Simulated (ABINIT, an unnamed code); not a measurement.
# LiCl (P6_3mc): Bethe-Salpeter spectra with ABINIT, part 2 of 3

Aim: the absorption spectrum of LiCl (P6_3mc) with electron-hole interaction, and what each part of the kernel does.

ABINIT 10.8.3 and the unnamed code; LDA and many-body steps on it, plane waves. Known limits of the many-body steps: not at the basis limit; coarse k mesh; bindings not settled in the k mesh.

So far. Step 5 (Excitons): The lowest state lies at 7.047 eV, 1.458 eV under the direct gap. Step 6 (Triplet (no exchange term)): The lowest triplet lies at 6.993 eV; without spin-orbit coupling triplets are dark, so no spectrum is read.

## 7. Beyond Tamm-Dancoff

Level of this step: Bethe-Salpeter equation on LDA with a scissors shift, plane waves, norm-conserving pseudopotentials (ABINIT).

File run.abi:

```
acell 3*1.0 Angstrom
rprim 
  3.924882208329 0.000000000018 0.000000000000
  -1.962441104180 3.399047699266 0.000000000000
  0.000000000000 0.000000000000 6.357161000000
ntypat 2
znucl 3 17
natom 4
typat 1 1 2 2
xred 
  0.666666666667 0.333333333333 0.876017000000
  0.333333333333 0.666666666667 0.376017000000
  0.666666666667 0.333333333333 0.498984000000
  0.333333333333 0.666666666667 0.998984000000
pp_dirpath "pseudos"
pseudos "Li.upf, Cl.upf"
ecut 33
ngkpt 3 3 2
nshiftk 1
shiftk 0 0 0
kptopt 1
chksymbreak 0
istwfk *1
occopt 1
irdwfk 1
optdriver 99
bs_calctype 1
mbpt_sciss 2.987 eV
bs_loband 5
nband 14
bs_exchange_term 1
bs_coulomb_term 11
bs_coupling 1
bs_algorithm 1
bs_freq_mesh 0 13 0.1 eV
zcut 0.15 eV
ecuteps 3.6
ecutwfn 16.5
inclvkb 2
irdscr 1
indata_prefix "in"
outdata_prefix "out"
tmpdata_prefix "tmp"
```

On the command line:

```bash
$ OMP_NUM_THREADS=1 mpirun -n 4 abinit run.abi > log
```

Numbers of over 12 decimals in the logs are rounded to 6 here.

Log:

```text
.Version 10.8.3 of ABINIT. v10.8.2 released Aug 2026.

 Symmetries : space group P6_3 m c (#186); Bravais hP (primitive hexag.)
[... echo of the input left out ...]
== DATASET  1 ==================================================================
-   mpi_nproc: 4, omp_nthreads: 1 (-1 if OMP is not activated)

--- !DatasetInfo
iteration_state: {dtset: 1, }
dimensions: {natom: 4, nkpt: 6, mband: 14, nsppol: 1, nspinor: 1, nspden: 1, mpw: 1854, }
cutoff_energies: {ecut:  16.5, pawecutdg:  -1.0, }
electrons: {nelect:   2.00000000E+01, charge:   0.00000000E+00, occopt:   1.00000000E+00, tsmear:   1.00000000E-02, }

 Exciton: Calculation of dielectric properties by solving the Bethe-Salpeter equation
 in frequency domain and reciprocal space on a transitions basis set.
 Based on a program developed by L. Reining, V. Olevano, F. Sottile,
 S. Albrecht, and G. Onida. Incorporated in ABINIT by M. Giantomassi.

.Using double precision arithmetic ; gwpc =  8

[... cell and pseudopotentials left out ...]
--------------------------------------------------------------------------------

 ==== K-mesh for the wavefunctions ====
 Number of points in the irreducible wedge :     6
[... list of points left out ...]
 Together with 12 symmetry operations and time-reversal symmetry
 yields    18 points in the full Brillouin Zone.

 ==== Q-mesh for the screening function ====
 Number of points in the irreducible wedge :     6
[... list of points left out ...]
 Together with 12 symmetry operations and time-reversal symmetry
 yields    18 points in the full Brillouin Zone.

 vcoul_init : cutoff-mode = AUXILIARY_FUNCTION
 q-points for optical limit:   1
     1)      0.000010    0.000020    0.000030
 setmesh: FFT mesh size selected  =    18x   18x   36
[...]
q = (  0.000000  0.000000  1.911975) [r.l.u.]
 q = (  1.180445 -0.590222  0.000000) [r.l.u.]
 q = (  0.000000  1.022295  0.000000) [r.l.u.]
 q = (  0.000000  0.000000  1.911975) [r.l.u.]
 Number of electrons calculated from density =   19.9895; Expected =   20.0000
 average of density, n =  0.034927
 r_s =    1.8978
 omega_plasma =   18.0275 [eV]

. Writing resonant excitonic Hamiltonian on file out_BSR; file size=   0.00 [Gb].
. Writing coupling excitonic Hamiltonian on file out_BSC; file size=   0.00 [Gb].
. Direct diagonalization of the full excitonic Hamiltonian, Matrix size= 864
. Using LAPACK sequential version to solve FHv = ev with H positive definite.
 First excitonic eigenvalue:    7.06 [eV].
 Last  excitonic eigenvalue:   13.76 [eV].

 GW  direct gap       8.50  0.00 [eV]
 EXC direct gap       7.06  0.00 [eV]
 EXC binding energy   1.44  0.00 [eV]

 Excitonic eigenvalues up to the GW energy gap [eV]
433 (  7.06  0.00)
434 (  7.06  0.00)
435 (  7.07  0.00)
[...]
440 (  8.40  0.00)
441 (  8.40  0.00)

 Macroscopic dielectric function:
 omega [eV] <KS_RPA_nlf>  <GW_RPA_nlf>  <BSE>
   0.0000   2.2034   0.0000   1.8834   0.0000   2.0813   0.0000
   0.1000   2.2036   0.0006   1.8835   0.0002   2.0814   0.0004
   0.2000   2.2042   0.0011   1.8837   0.0004   2.0819   0.0009
[...]
0.8000   2.2155   0.0046   1.8879   0.0017   2.0906   0.0035
   0.9000   2.2187   0.0052   1.8891   0.0019   2.0931   0.0040

 Writing KS-RPA macroscopic dielectric function without local fields to file: out_RPA_NLF_MDF
 Writing GW-RPA macroscopic dielectric function without local fields to file: out_GW_NLF_MDF
 Writing EXC Macroscopic dielectric function to file: out_EXC_MDF

== END DATASET(S) ==============================================================
================================================================================

 -outvars: echo values of variables after computation  --------
           etotal      0.0000000000E+00
            nband          14
             nkpt           6
          spgroup         186
 [... the other variables as echoed above ...]

 Calculation completed.
```

Numbers from this step:

```yaml
direct_gap_of_the_transition_levels: 8.505 eV
transitions_in_the_window: 432
lowest_state: 7.06 eV
binding_of_the_lowest_state_below_the_direct_gap: 1.445 eV
coulomb_term_of_one_mesh_cell: 1.454 eV
```

The binding is 0.99 times the screened Coulomb term of one mesh cell (1.45 eV), so it is not shown settled.

The lowest state lies at 7.060 eV, 1.445 eV under the direct gap.

## 8. Dielectric constant by perturbation theory

This step: unnamed code; DFT, LDA, linear response to an electric field, plane waves, PAW.

ε∞ sets how strongly the crystal screens. Perturbation theory gives it with local fields and without a sum over empty bands.

File input.yaml:

```yaml
crystal:
  lattice:
    - [3.9248822083, 0.0, 0.0]
    - [-1.9624411042, 3.3990476993, 0.0]
    - [0.0, 0.0, 6.357161]
  atoms:
    - { symbol: Li, position: [0.6666666667, 0.3333333333, 0.876017] }
    - { symbol: Li, position: [0.3333333333, 0.6666666667, 0.376017] }
    - { symbol: Cl, position: [0.6666666667, 0.3333333333, 0.498984] }
    - { symbol: Cl, position: [0.3333333333, 0.6666666667, 0.998984] }
kpoints:
  mp_grid: { grid: [6, 6, 4] }
hamiltonian:
  xc: lda
scf:
  occupations: { method: fixed }
dielectric: {}
```

On the command line:

```bash
$ dft run input.yaml --threads 4 --pin off --max-ram 5529MiB --backend cpu --events-out ev --progress --plain --runs-dir out
```

Log:

```text
Engine: dft, aarch64-unknown-linux-gnu
Pseudopotentials: kind: paw
Pseudopotential: Li, paw, valence charge 3, recommended cutoff 420 eV (normal), Li.paw
Pseudopotential: Cl, paw, valence charge 7, recommended cutoff 420 eV (normal), Cl.paw
Functional definition: SPW92
  exchange = slater_x
  correlation = pw_c
Crystal: 4 atoms, lattice volume = 84.810 Å³
[...]
-0.00000    1.01545   -0.00000
[...]
site 2:
[...]
0.00000    0.00000   -1.04002
    site 3:
        -1.01545    0.00000    0.00000
         0.00000   -1.01545    0.00000
         0.00000    0.00000   -1.04002
  Z* charge neutrality: 1.279e-3 e pre-enforcement
  solved inside a basis spanned on kpoints, on 6×6×4 k-points, its susceptibility summed on 10×10×6: ε∞ is read to err by 4.6e-3, Z* by 8.1e-3 e (field_mesh: kpoints solves on kpoints); Z* is corrected for what the basis lacks
[key lines of the parts left out:]
SCF converged after 8 iterations
Free energy (F): -2498.728545 eV
Fermi energy:    -0.668049 eV
```

Run time: 19 s. Hardware: 4 threads; peak memory 0.52 GiB; 71 s of CPU time.

The field response gives a mean ε∞ of 2.50, which the model screening below takes as its input.

## 9. Model screening

This step: ABINIT 10.8.3; Bethe-Salpeter equation on LDA with a scissors shift, plane waves, norm-conserving pseudopotentials.

run.abi: that of step 7 with these lines changed.

```diff
@@ -29,8 +29,8 @@
 bs_loband 5
-nband 14
+nband 18
 bs_exchange_term 1
-bs_coulomb_term 11
-bs_coupling 1
-bs_algorithm 1
-bs_freq_mesh 0 13 0.1 eV
+bs_coulomb_term 21
+bs_coupling 0
+bs_algorithm 2
+bs_freq_mesh 0 15 0.1 eV
 zcut 0.15 eV
@@ -39,3 +39,6 @@
 inclvkb 2
-irdscr 1
+mdf_epsinf 2.5
+irdden 1
+bs_haydock_niter 300
+bs_haydock_tol -0.02 0
 indata_prefix "in"
```

On the command line:

```bash
$ OMP_NUM_THREADS=1 mpirun -n 4 abinit run.abi > log
```

Log:

```text
.Version 10.8.3 of ABINIT. v10.8.2 released Aug 2026.

 Symmetries : space group P6_3 m c (#186); Bravais hP (primitive hexag.)
[... echo of the input left out ...]
== DATASET  1 ==================================================================
-   mpi_nproc: 4, omp_nthreads: 1 (-1 if OMP is not activated)

--- !DatasetInfo
iteration_state: {dtset: 1, }
dimensions: {natom: 4, nkpt: 6, mband: 18, nsppol: 1, nspinor: 1, nspden: 1, mpw: 1854, }
cutoff_energies: {ecut:  16.5, pawecutdg:  -1.0, }
[...]
0.1000   2.5950   0.0007   2.1933   0.0003   2.4504   0.0005
   0.2000   2.5957   0.0013   2.1936   0.0005   2.4509   0.0010
[...]
0.8000   2.6088   0.0053   2.1987   0.0021   2.4608   0.0040
   0.9000   2.6126   0.0060   2.2002   0.0023   2.4637   0.0045

== END DATASET(S) ==============================================================
================================================================================

 -outvars: echo values of variables after computation  --------
           etotal      0.0000000000E+00
            nband          18
             nkpt           6
          spgroup         186
 [... the other variables as echoed above ...]

 Calculation completed.
```

This step gave:

- direct gap of the transition levels: 8.505 eV
- transitions in the window: 864
- Coulomb term of one mesh cell: 1.418 eV

The ε₂ has structure finer than the step of the table below, so its rows give means over 0.5 eV, whole bins alone (the curve runs from 0 to 15 eV). Peaks (eV: height): BSE 7.10: 5.31, 8.50: 8.80, 10.50: 3.07, 12.00: 5.20; no electron-hole interaction 8.50: 1.80, 10.70: 7.88, 11.70: 4.47, 13.00: 8.11, 14.60: 4.55; Kohn-Sham, no shift 5.50: 1.76, 7.70: 7.91, 8.80: 4.50, 10.10: 8.01, 11.60: 4.62.

Mean over the three Cartesian directions of q; broadening 0.15 eV; transition window only. Limits: finite bands, cutoff and mesh; coarse k mesh; exciton not shown settled in the k mesh. ε₂ against photon energy; means over each step:

```tsv
photon energy (eV)	BSE	no electron-hole interaction	Kohn-Sham, no shift
0.5	0.00247	0.00128	0.00329
1.0	0.00506	0.00261	0.00674
1.5	0.00785	0.00400	0.0106
2.0	0.0110	0.00549	0.0150
2.5	0.0147	0.00710	0.0204
3.0	0.0192	0.00894	0.0276
3.5	0.0250	0.0111	0.0377
4.0	0.0327	0.0136	0.0542
4.5	0.0438	0.0166	0.0885
5.0	0.0612	0.0203	0.235
5.5	0.0921	0.0253	1.14
6.0	0.162	0.0320	0.392
6.5	0.435	0.0418	0.462
7.0	3.09	0.0581	1.84
7.5	1.56	0.0930	5.17
8.0	1.40	0.248	4.23
8.5	6.45	1.15	3.33
9.0	3.39	0.384	3.18
9.5	2.23	0.477	2.44
10.0	2.13	1.89	6.33
10.5	2.79	5.28	4.32
11.0	1.99	4.13	2.48
11.5	3.43	3.37	3.58
12.0	4.58	3.12	2.02
12.5	2.68	2.48	1.87
13.0	2.21	6.40	0.857
13.5	2.27	4.24	0.539
14.0	1.54	2.46	0.189
14.5	1.32	3.61	0.0836
```

## 10. Empty states on the mesh, 6×6×4 mesh, 26 bands

This step: DFT, LDA, plane waves, norm-conserving pseudopotentials.

File run.abi:

```
acell 3*1.0 Angstrom
rprim 
  3.924882208329 0.000000000018 0.000000000000
  -1.962441104180 3.399047699266 0.000000000000
  0.000000000000 0.000000000000 6.357161000000
ntypat 2
znucl 3 17
natom 4
typat 1 1 2 2
xred 
  0.666666666667 0.333333333333 0.876017000000
  0.333333333333 0.666666666667 0.376017000000
  0.666666666667 0.333333333333 0.498984000000
  0.333333333333 0.666666666667 0.998984000000
pp_dirpath "pseudos"
pseudos "Li.upf, Cl.upf"
ecut 33
ngkpt 6 6 4
nshiftk 1
shiftk 0.11 0.21 0.31
kptopt 3
chksymbreak 0
iscf -2
irdden 1
istwfk *1
nband 26
nbdbuf 4
tolwfr 1e-09
nstep 60
prtvol 0
indata_prefix "in"
outdata_prefix "out"
tmpdata_prefix "tmp"
```

Log:

```text
.Version 10.8.3 of ABINIT. v10.8.2 released Aug 2026.

 Symmetries : space group P6_3 m c (#186); Bravais hP (primitive hexag.)
[... echo of the input left out ...]
== DATASET  1 ==================================================================
-   mpi_nproc: 4, omp_nthreads: 1 (-1 if OMP is not activated)

--- !DatasetInfo
iteration_state: {dtset: 1, }
dimensions: {natom: 4, nkpt: 144, mband: 26, nsppol: 1, nspinor: 1, nspden: 1, mpw: 5225, }
cutoff_energies: {ecut:  33.0, pawecutdg:  -1.0, }
[...]
-0.06683   -0.06674    0.14063    0.22213    0.28816    0.29025    0.30218    0.30982
   0.32299    0.32532    0.38747    0.39191    0.47369    0.47828    0.48011    0.54480
   0.55778    0.60823
 prteigrs : prtvol=0 or 1, do not print more k-points.

== END DATASET(S) ==============================================================
================================================================================

 -outvars: echo values of variables after computation  --------
            nband          26
             nkpt         144
          spgroup         186
 [... the other variables as echoed above ...]

 Calculation completed.
```

Numbers from this step:

| Property | Result |
| --- | --- |
| gap | 5.643 eV |
| k of the valence top | 0.0183, 0.035, 0.0775 |
| k of the conduction bottom | 0.0183, 0.035, 0.0775 |
| least direct gap | 5.643 eV |
| k points computed | 144 |
| lowest point of the top converged band, above the valence top | 14.12 eV |

On this mesh the gap is 5.643 eV.

## 11. Denser, shifted k mesh (6×6×4)

This step: Bethe-Salpeter equation on LDA with a scissors shift, plane waves, norm-conserving pseudopotentials.

run.abi: that of step 10 with these lines changed.

```diff
@@ -22,10 +22,23 @@
 chksymbreak 0
-iscf -2
+istwfk *1
+occopt 1
+irdwfk 1
+optdriver 99
+bs_calctype 1
+mbpt_sciss 2.987 eV
+bs_loband 5
+nband 18
+bs_exchange_term 1
+bs_coulomb_term 21
+bs_coupling 0
+bs_algorithm 2
+bs_freq_mesh 0 15 0.1 eV
+zcut 0.15 eV
+ecuteps 3
+ecutwfn 16.5
+inclvkb 2
+mdf_epsinf 2.5
 irdden 1
-istwfk *1
-nband 26
-nbdbuf 4
-tolwfr 1e-09
-nstep 60
-prtvol 0
+bs_haydock_niter 300
+bs_haydock_tol -0.02 0
 indata_prefix "in"
```

Log:

```text
.Version 10.8.3 of ABINIT. v10.8.2 released Aug 2026.

 Symmetries : space group P6_3 m c (#186); Bravais hP (primitive hexag.)
[... echo of the input left out ...]
== DATASET  1 ==================================================================
-   mpi_nproc: 4, omp_nthreads: 1 (-1 if OMP is not activated)

--- !DatasetInfo
iteration_state: {dtset: 1, }
dimensions: {natom: 4, nkpt: 144, mband: 18, nsppol: 1, nspinor: 1, nspden: 1, mpw: 1848, }
cutoff_energies: {ecut:  16.5, pawecutdg:  -1.0, }
[...]
0.1000   2.5278   0.0006   2.1508   0.0002   2.3993   0.0005
   0.2000   2.5284   0.0012   2.1510   0.0005   2.3998   0.0009
[...]
0.8000   2.5401   0.0047   2.1558   0.0019   2.4089   0.0037
   0.9000   2.5435   0.0054   2.1572   0.0022   2.4116   0.0042

== END DATASET(S) ==============================================================
================================================================================

 -outvars: echo values of variables after computation  --------
           etotal      0.0000000000E+00
            nband          18
             nkpt         144
          spgroup         186
 [... the other variables as echoed above ...]

 Calculation completed.
```

This step gave:

```yaml
direct_gap_of_the_transition_levels: 8.630 eV
transitions_in_the_window: 6912
coulomb_term_of_one_mesh_cell: 0.7089 eV
```

## 12. Empty states on the mesh, 6×6×4 mesh, 26 bands

This step: DFT, LDA, plane waves, norm-conserving pseudopotentials.

run.abi: that of step 11 with these lines changed.

```diff
@@ -22,23 +22,10 @@
 chksymbreak 0
+iscf -2
+irdden 1
 istwfk *1
-occopt 1
-irdwfk 1
-optdriver 99
-bs_calctype 1
-mbpt_sciss 2.987 eV
-bs_loband 5
-nband 18
-bs_exchange_term 1
-bs_coulomb_term 21
-bs_coupling 0
-bs_algorithm 2
-bs_freq_mesh 0 15 0.1 eV
-zcut 0.15 eV
-ecuteps 3
-ecutwfn 16.5
-inclvkb 2
-mdf_epsinf 2.5
-irdden 1
-bs_haydock_niter 300
-bs_haydock_tol -0.02 0
+nband 26
+nbdbuf 4
+tolwfr 1e-09
+nstep 60
+prtvol 0
 indata_prefix "in"
```

Log:

```text
.Version 10.8.3 of ABINIT. v10.8.2 released Aug 2026.

 Symmetries : space group P6_3 m c (#186); Bravais hP (primitive hexag.)
[... echo of the input left out ...]
== DATASET  1 ==================================================================
-   mpi_nproc: 4, omp_nthreads: 1 (-1 if OMP is not activated)

--- !DatasetInfo
iteration_state: {dtset: 1, }
dimensions: {natom: 4, nkpt: 144, mband: 26, nsppol: 1, nspinor: 1, nspden: 1, mpw: 5225, }
cutoff_energies: {ecut:  33.0, pawecutdg:  -1.0, }
[...]
-0.06683   -0.06674    0.14063    0.22213    0.28816    0.29025    0.30218    0.30982
   0.32299    0.32532    0.38747    0.39191    0.47369    0.47828    0.48011    0.54480
   0.55778    0.60823
 prteigrs : prtvol=0 or 1, do not print more k-points.

== END DATASET(S) ==============================================================
================================================================================

 -outvars: echo values of variables after computation  --------
            nband          26
             nkpt         144
          spgroup         186
 [... the other variables as echoed above ...]

 Calculation completed.
```

Numbers from this step:

```yaml
gap: 5.643 eV
k_of_the_valence_top: 0.0183, 0.035, 0.0775
k_of_the_conduction_bottom: 0.0183, 0.035, 0.0775
least_direct_gap: 5.643 eV
k_points_computed: 144
lowest_point_of_the_top_converged_band_above_the_valence_top: 14.12 eV
```

On this mesh the gap is 5.643 eV.

## 13. Denser, shifted k mesh (6×6×4)

This step: Bethe-Salpeter equation on LDA with a scissors shift, plane waves, norm-conserving pseudopotentials.

run.abi: that of step 12 with these lines changed.

```diff
@@ -22,10 +22,23 @@
 chksymbreak 0
-iscf -2
+istwfk *1
+occopt 1
+irdwfk 1
+optdriver 99
+bs_calctype 1
+mbpt_sciss 2.987 eV
+bs_loband 5
+nband 18
+bs_exchange_term 1
+bs_coulomb_term 21
+bs_coupling 0
+bs_algorithm 2
+bs_freq_mesh 0 15 0.1 eV
+zcut 0.15 eV
+ecuteps 3
+ecutwfn 16.5
+inclvkb 2
+mdf_epsinf 2.5
 irdden 1
-istwfk *1
-nband 26
-nbdbuf 4
-tolwfr 1e-09
-nstep 60
-prtvol 0
+bs_haydock_niter 300
+bs_haydock_tol -0.02 0
 indata_prefix "in"
```

Log:

```text
.Version 10.8.3 of ABINIT. v10.8.2 released Aug 2026.

 Symmetries : space group P6_3 m c (#186); Bravais hP (primitive hexag.)
[... echo of the input left out ...]
== DATASET  1 ==================================================================
-   mpi_nproc: 4, omp_nthreads: 1 (-1 if OMP is not activated)

--- !DatasetInfo
iteration_state: {dtset: 1, }
dimensions: {natom: 4, nkpt: 144, mband: 18, nsppol: 1, nspinor: 1, nspden: 1, mpw: 1848, }
cutoff_energies: {ecut:  16.5, pawecutdg:  -1.0, }
[...]
0.1000   2.5278   0.0006   2.1508   0.0002   2.3993   0.0005
   0.2000   2.5284   0.0012   2.1510   0.0005   2.3998   0.0009
[...]
0.8000   2.5401   0.0047   2.1558   0.0019   2.4089   0.0037
   0.9000   2.5435   0.0054   2.1572   0.0022   2.4116   0.0042

== END DATASET(S) ==============================================================
================================================================================

 -outvars: echo values of variables after computation  --------
           etotal      0.0000000000E+00
            nband          18
             nkpt         144
          spgroup         186
 [... the other variables as echoed above ...]

 Calculation completed.
```

Numbers from this step:

```yaml
direct_gap_of_the_transition_levels: 8.630 eV
transitions_in_the_window: 6912
coulomb_term_of_one_mesh_cell: 0.7089 eV
```

The ε₂ has structure finer than the step of the table below, so its rows give means over 0.5 eV, whole bins alone (the curve runs from 0 to 15 eV). Peaks (eV: height): BSE 7.60: 7.17, 8.80: 3.72, 11.70: 4.74; no electron-hole interaction 11.00: 4.06, 13.30: 5.66; Kohn-Sham, no shift 8.00: 4.05, 10.30: 5.66.

Mean over the three Cartesian directions of q; broadening 0.15 eV; transition window only. Limits: finite bands, cutoff and mesh; exciton not shown settled in the k mesh. The ε₂ by photon energy; means over each step:

```tsv
photon energy (eV)	BSE	no electron-hole interaction	Kohn-Sham, no shift
0.5	0.00230	0.00119	0.00294
1.0	0.00468	0.00240	0.00601
1.5	0.00723	0.00367	0.00934
2.0	0.0101	0.00504	0.0132
2.5	0.0134	0.00655	0.0178
3.0	0.0174	0.00820	0.0235
3.5	0.0224	0.0101	0.0311
4.0	0.0290	0.0123	0.0419
4.5	0.0381	0.0149	0.0593
5.0	0.0514	0.0182	0.0955
5.5	0.0729	0.0222	0.268
6.0	0.113	0.0275	0.641
6.5	0.206	0.0348	1.03
7.0	0.593	0.0454	1.69
7.5	4.14	0.0628	3.35
8.0	2.81	0.0997	3.99
8.5	3.01	0.279	3.72
9.0	3.61	0.654	2.99
9.5	2.81	1.04	3.43
10.0	2.36	1.72	4.92
10.5	2.12	3.39	5.28
11.0	2.52	3.99	4.06
11.5	3.90	3.71	3.02
12.0	4.16	2.98	2.27
12.5	3.75	3.46	1.57
13.0	2.47	4.96	0.841
13.5	1.80	5.26	0.388
14.0	1.40	4.03	0.169
14.5	0.993	3.00	0.0823
```

(Part 2 of 3 ends here.)

[Paths, hosts, dates, memory and timing lines, banners, echoed tables and standing remarks are left out of the program output.]

[Logs are printed without paths, hosts, clocks, repeated set-up lines and the standing remarks that a program may print on its own settings, such as how far it seeks lower states.]

[Runs of the session that timed out or met a known fault of the program may be left out.]

[Hosts, paths, dates, database ids (printed as entryN), source tags and the programs' standing remarks are cut or masked in the printed files.]

[G0W0 gaps are taken among the corrected bands and points alone; a level outside them can change the order at an edge.]

[Where the unnamed code stands beside ABINIT at settings called matched, ABINIT's density can come from a denser mesh and the files from another edition; pairs whose starting gaps differed by over 0.03 eV were left out, so agreement reads better than it is.]
